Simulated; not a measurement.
# N_O in HfO2 (P2_1/c), charge 0, part 2 of 2

One charge state (0) of a substitutional impurity in HfO2 (P2_1/c), run in a cell of 96 host atoms with 1 O taken out and 1 N put in.

Plane-wave PAW DFT, r2SCAN; relaxation and single points of a defect supercell.

So far: Starting point; Relaxing the atoms, r2SCAN.

### 3. Single point on the relaxed structure

Level of this step: plane-wave PAW DFT, r2SCAN; single point of a neutral defect supercell on the structure relaxed with r2SCAN; PAW set soft_1.

Defect states can disperse in a cell of this size, so the energy is taken again at a 2×2×2 shifted mesh, on the relaxed structure. This run also reports how far each state near the gap is spread, and the spin density at the nuclei.

The sampling is now a 2×2×2 shifted mesh.

File q0_M1.point/input.yaml:

```yaml
crystal:
  checkpoint: "../q0_M1.relax.run"
  host: checkpoint
basis:
  ecutwfc: 500
  xc_grid: 2
hamiltonian:
  xc: r2scan
  pseudopotentials: { kind: paw, paw: { folder: soft_1 } }
kpoints:
  mp_grid: { grid: [2, 2, 2], shift: [0.5, 0.5, 0.5] }
magnetization:
  spin_polarized: true
  initial_magnetization: 1
  spin_locking: { lock_magnetization: hard }
scf:
  occupations: { method: fermi_dirac, width: 0.01 }
  max_iter: 80
output:
  forces: true
  eigenvalues: true
  charged_corrections:
    epsilon: [[5.04, 0.0, 0.14], [0.0, 5.07, 0.0], [0.14, 0.0, 4.75]]
    static_epsilon: [[20.65, 0.0, 1.35], [0.0, 18.84, 0.0], [1.35, 0.0, 15.26]]
    defect_position: [0.534971, 0.583262, 0.422132]
  eigenstates: { localisation: true }
  populations: true
  efg: {}
checkpoint:
  read: "../q0_M1.relax.run"
  write: "../q0_M1.point.run"
  compress: false
  write_wavefunctions: false
  write_every: 100000
```

Run with:

```
dft run input.yaml --threads 6 --pin off --max-ram 37683MiB --backend cuda --events-out ev --progress --plain --runs-dir out
```

Numbers of over 12 decimals in the logs are rounded to 6 here.

The log of the run:

```text
[...]
crystal.checkpoint: the structure is that of <dir>, a `relax` run, at its step 7: its result, under r2scan at a charge of 0 e; 96 atoms read, 0 with a starting moment; crystal.structure_sha256 for this input is
Hf: output.efg is read without spin–orbit coupling, which moves field gradients at and beside such atoms by some per cent and up to a factor of two; PAW files take it under magnetization.noncollinear and magnetization.spin_orbit
[...]
concurrent solve slots: 4 of 6 are kept, ahead of what memory takes: no pass of the eigensolver takes more rounds on 4
[...]
GPU FFT provider: cuFFT
GPU libraries: cuBLAS 13.8.2, cuFFT 12.4.0, cuSOLVER 12.3.4
Crystal: 96 atoms, lattice volume = 1107.655 Å³
Basis set: ecut = 500 eV, 28081 PW (Γ), exchange–correlation on 150×160×160 points (8 copies of the dense FFT grid, shifted against one another)
Bands: 730, of which v1, the nominal top of the filled ones, is band 608 counted from 1 (607 counted from 0)
Symmetry: 1 space group operations
[...]
k-points: 4 of 8 (time reversal used)
[...]
Stability of the state it starts from, as read at its close in the collinear treatment: not read, because the mixer in use, unlike msr1, does not test its closes by its own steps (another_mixer); its run was given moments
Starting moments: Σ|m| = 1 μB on 96 of 96 sites; this step starts from the density that it was given
[...]
GPU buffer pool allocated for 480000 grid points (all kernels)
[...]
SCF iter   5: F=-539882.391223 eV  HF=-539882.391223 eV  |F-HF|=1.05e-9  |Δ(HF+E_count)|=   5.26e-8  Δρ=1.49e-6 (↑1.49e-6 ↓1.41e-6)  dr2=5.62e-8  dr2_τ=5.95e-10  dr2_m=7.66e-10  M=1.000 μB ∫|m|=1.145 μB  ethr=8.23e-12  ⟨swp⟩=3.0  Hψ=21280  notcnv=0
SCF 1 converged in 5 iterations: F = -539882.391223 eV  dr2 = 5.62e-8
[...]
some or all of what a close reads of its open shells is tried by no SCF: some or all of their fillings by name were not asked, since the model of its bands would take too long in so large a cell. [...]
this state was not tested for a lower state beside it, because the mixer in use, unlike msr1, does not test its closes by its own steps (another_mixer; see scf.mixing.algorithm and scf.lower_state_search)
SCF converged after 5 iterations
Magnetization: 1.0000 μB (608.0000 up, 607.0000 down)
Absolute magnetization: 1.1487 μB (∫|ρ↑−ρ↓|, with the PAW one-centre terms)
[...]
Per-site moments (μB) at R_I (Å): [(-1.3201957295729465e-5, 0.838459), (-0.00300262, 0.841187), (0.000390458, 0.843378), [... 93 left out ...]
Free energy (F): -539882.391223 eV
[...]
Internal energy: -539882.391223 eV  (E = F + TS)
E sigma→0 (E₀):  -539882.391223 eV
Fermi energy:    13.812201 (↑ 15.035060, ↓ 13.812201) eV
[...]
--- Forces (eV/Å), atoms counted from 1 ---
  atom   1  Hf    -0.00122126     0.00221155    -0.00280312
  atom   2  Hf     0.00710701     0.02044285     0.00062672
  [... 8 atoms left out ...]
  atom  11  O      0.00316792    -0.00531862    -0.00248715
  [... 10 atoms left out ...]
  atom  22  O      0.00046222    -0.00847061     0.00810226
  [... 12 atoms left out ...]
  atom  35  O     -0.00196418    -0.00135546    -0.00224460
  [... 37 atoms left out ...]
  atom  73  Hf     0.00037307    -0.00238628    -0.00236329
  [... 7 atoms left out ...]
  atom  81  O     -0.00357237    -0.00922561     0.00802477
  [... 2 atoms left out ...]
  atom  84  N     -0.01465473     0.00215011    -0.00683221
  [... 3 atoms left out ...]
  atom  88  Hf     0.00019635     0.01288768    -0.01803504
  [... 2 atoms left out ...]
  atom  91  O     -0.00122866    -0.00535299     0.00919101
  [... 1 atom left out ...]
  atom  93  O      0.00109243    -0.00141719     0.00065235
  [... 3 atoms left out ...]
  max |Σ_I F_I| component: 5.89e-3 eV/Å
--- PAW observables at the nuclei: V_zz in 10²¹ V/m², potentials from the cell's mean, atoms counted from 1 ---
  [... 2 lines on atoms farther from the defect left out ...]
  atom   2  Hf V_zz =   -12.423793   η = 0.9621   by run symmetry: allowed
            electrostatic potential = -14185.304735 V   contact ρ = 8672083.451941 e/Å³   contact ρ_s (e/Å³): all electrons -0.978526, valence -0.937882
  [... 16 lines on atoms farther from the defect left out ...]
  atom  11  O  V_zz =    +1.078779   η = 0.4178   by run symmetry: allowed
[...]
atom  22  O  V_zz =    -1.049210   η = 0.5185   by run symmetry: allowed
[...]
atom  35  O  V_zz =    -1.013522   η = 0.8357   by run symmetry: allowed
[...]
atom  73  Hf V_zz =   +12.482060   η = 0.7532   by run symmetry: allowed
[...]
atom  81  O  V_zz =    +1.177720   η = 0.8954   by run symmetry: allowed
[...]
atom  84  N  V_zz =   +12.419294   η = 0.0528   by run symmetry: allowed
[...]
atom  88  Hf V_zz =   +15.439576   η = 0.6169   by run symmetry: allowed
[...]
atom  91  O  V_zz =    +1.084823   η = 0.9283   by run symmetry: allowed
[...]
atom  93  O  V_zz =    -1.619388   η = 0.7774   by run symmetry: allowed
[...]
--- Band table (eV; the first three rows and the last of 8) ---
[...]
[... further k-points left out ...]
--- Löwdin populations: 96 sites ---
  site symbol       q [e]    m [muB]
     0     Hf     24.4994    -0.0001
     1     Hf     24.5583    -0.0071
  [... 8 atoms left out ...]
    10      O      6.6709     0.0368
  [... 10 atoms left out ...]
    21      O      6.6787     0.0053
  [... 12 atoms left out ...]
    34      O      6.6752     0.0344
  [... 37 atoms left out ...]
    72     Hf     24.5507     0.0022
  [... 7 atoms left out ...]
    80      O      6.6767     0.0112
  [... 2 atoms left out ...]
    83      N      5.5769     0.8357
  [... 3 atoms left out ...]
    87     Hf     24.5343    -0.0116
  [... 2 atoms left out ...]
    90      O      6.7229     0.0088
  [... 1 atom left out ...]
    92      O      6.6705     0.0352
  [... 3 atoms left out ...]
  spilling = 0.002691 (of n_electrons = 1215.000000)
```

The job ended after 40 s (1 × NVIDIA H100 80GB HBM3 with 6 threads of AMD EPYC 7R13 (Zen 3), shared host; peak memory 5.3 GiB; 3.2 min of CPU time).

Under r2SCAN at a 2×2×2 shifted mesh the largest force component on this structure is 0.02 eV/Å.

States next to the filling edge at the first k-point, on the run's own zero (eigenstates.tsv). The participation number counts the atoms that a state is spread over, of 96; bands count from 0.

```csv
spin,band,energy (eV),occupation,participation,largest share on,share
down,601,12.199,1.00,56.1,O69,0.04
down,602,12.249,1.00,37.1,O33,0.05
down,603,12.386,1.00,18.6,O72,0.10
down,604,12.474,1.00,20.6,O36,0.06
down,605,12.579,1.00,6.1,N84,0.38
down,606,13.030,1.00,3.5,N84,0.52
down,607,14.595,0.00,2.6,N84,0.61
down,608,17.376,0.00,70.0,Hf52,0.02
down,609,17.438,0.00,71.9,Hf39,0.02
down,610,17.592,0.00,69.5,Hf16,0.02
down,611,17.727,0.00,60.9,Hf61,0.04
up,602,12.201,1.00,45.4,N84,0.04
up,603,12.284,1.00,32.6,N84,0.09
up,604,12.357,1.00,12.1,N84,0.26
up,605,12.469,1.00,27.2,O70,0.05
up,606,12.505,1.00,20.4,N84,0.16
up,607,12.770,1.00,4.7,N84,0.44
up,608,17.372,0.00,69.5,Hf50,0.02
up,609,17.430,0.00,71.3,Hf37,0.02
up,610,17.586,0.00,70.5,Hf16,0.02
up,611,17.721,0.00,63.8,Hf3,0.03
up,612,17.750,0.00,62.8,Hf51,0.04
```

Under r2SCAN at the first k-point of a 2×2×2 shifted mesh, the highest filled state is spin down, spread over 4 of 96 atoms, and the lowest empty one, 1.57 eV above it, is spin down, spread over 3 of 96 atoms.

Löwdin populations of the atoms near the centre, and their excess over far atoms of the same element, which can also hold differences between inequivalent host sites (the log counts sites from 0):

```csv
atom,distance from the centre (Å),electrons,excess
N84,0.04,5.577,-
Hf73,2.10,24.551,0.056
Hf2,2.12,24.558,0.063
Hf88,2.15,24.534,0.039
O91,2.57,6.723,0.024
O22,2.60,6.679,-0.020
O93,2.76,6.671,-0.028
O35,2.79,6.675,-0.024
```

The largest moments in the atoms' spheres: N84 0.63, O11 0.03, O93 0.03, O35 0.03, O53 0.02, O43 0.01 μB.

Contact couplings A = (2/3) μ0 ge μB gN μN ρs / (2S h), for each element's most abundant magnetic isotope:

```csv
atom,isotope,distance from the centre (Å),contact spin density (e/Å³),A (MHz)
N84,14N,0.04,0.615,29.4
Hf2,177Hf,2.12,-0.979,-26.3
Hf73,177Hf,2.10,-0.877,-23.6
Hf88,177Hf,2.15,-0.730,-19.6
O93,17O,2.76,0.138,-12.4
O11,17O,2.81,0.111,-10.0
O35,17O,2.79,0.101,-9.1
O53,17O,2.92,0.0703,-6.3
O43,17O,2.98,0.0514,-4.6
Hf87,177Hf,4.24,0.0915,2.5
```

From the caveats of place-levels on the r2SCAN run of this state at a 2×2×2 shifted mesh, each cut to its opening words:

- charge 0 (1 μB): flagged: stability check not made

### 4. What came out

| Property | Result |
| --- | --- |
| charge | 0 |
| total moment | 1.00 μB, locked in the input |
| energy gained in the first finished relaxation of this state as set up | 2.27 eV, from the randomly displaced start |
| largest displacement from the ideal sites | 0.09 Å |
| neighbours of N84 | Hf 2.10, Hf 2.10, Hf 2.18, O 2.59, O 2.62, O 2.79, O 2.79, O 2.80, O 2.83 Å |
| move of N84 off its site | 0.04 Å |
| highest filled state at the first k-point | spin down, spread over 4 of 96 atoms |
| lowest empty state at the first k-point | 1.57 eV above it, spin down, spread over 3 of 96 atoms |
| largest moment in an atom's sphere | 0.63 μB on N84 |
| largest contact hyperfine coupling | 29 MHz (14N, N84) |

At charge 0 the cell relaxes by 2.27 eV from its start (a figure that depends in part on that start) in its first finished relaxation; after the last one (r2SCAN) atoms stand up to 0.09 Å from the ideal sites; at the first k-point the highest filled state is spread over 4 of 96 atoms and the lowest empty one lies 1.57 eV above it. place-levels (r2SCAN) holds charge 0 at 1 μB, and puts (+1/0) at 0.70 eV and (0/−1) at 1.41 eV above the valence top, with a gap of 4.60 eV. The energy fell by 2.267 eV from the randomly displaced start; against the sites as typed, O81 ends farthest off, by 0.09 Å, once the mean shift is taken out. Limits: r2SCAN makes the gap too small and tends to spread out bound carriers; spin–orbit coupling, which can matter with heavy atoms, is left out.

[Logs are printed without paths, hosts, clocks, repeated set-up lines and the standing remarks that a program may print on its own settings, such as how far it seeks lower states.]

[Hosts, paths, dates, database ids (printed as entryN), source tags and the programs' standing remarks are cut or masked in the printed files.]

[A defect's name tells the site on which it was built; relaxed atoms can leave that site.]

[For some hosts the program warned that the k-mesh of the response run may be too coarse for force constants and the static dielectric constant; such warnings are not shown here.]
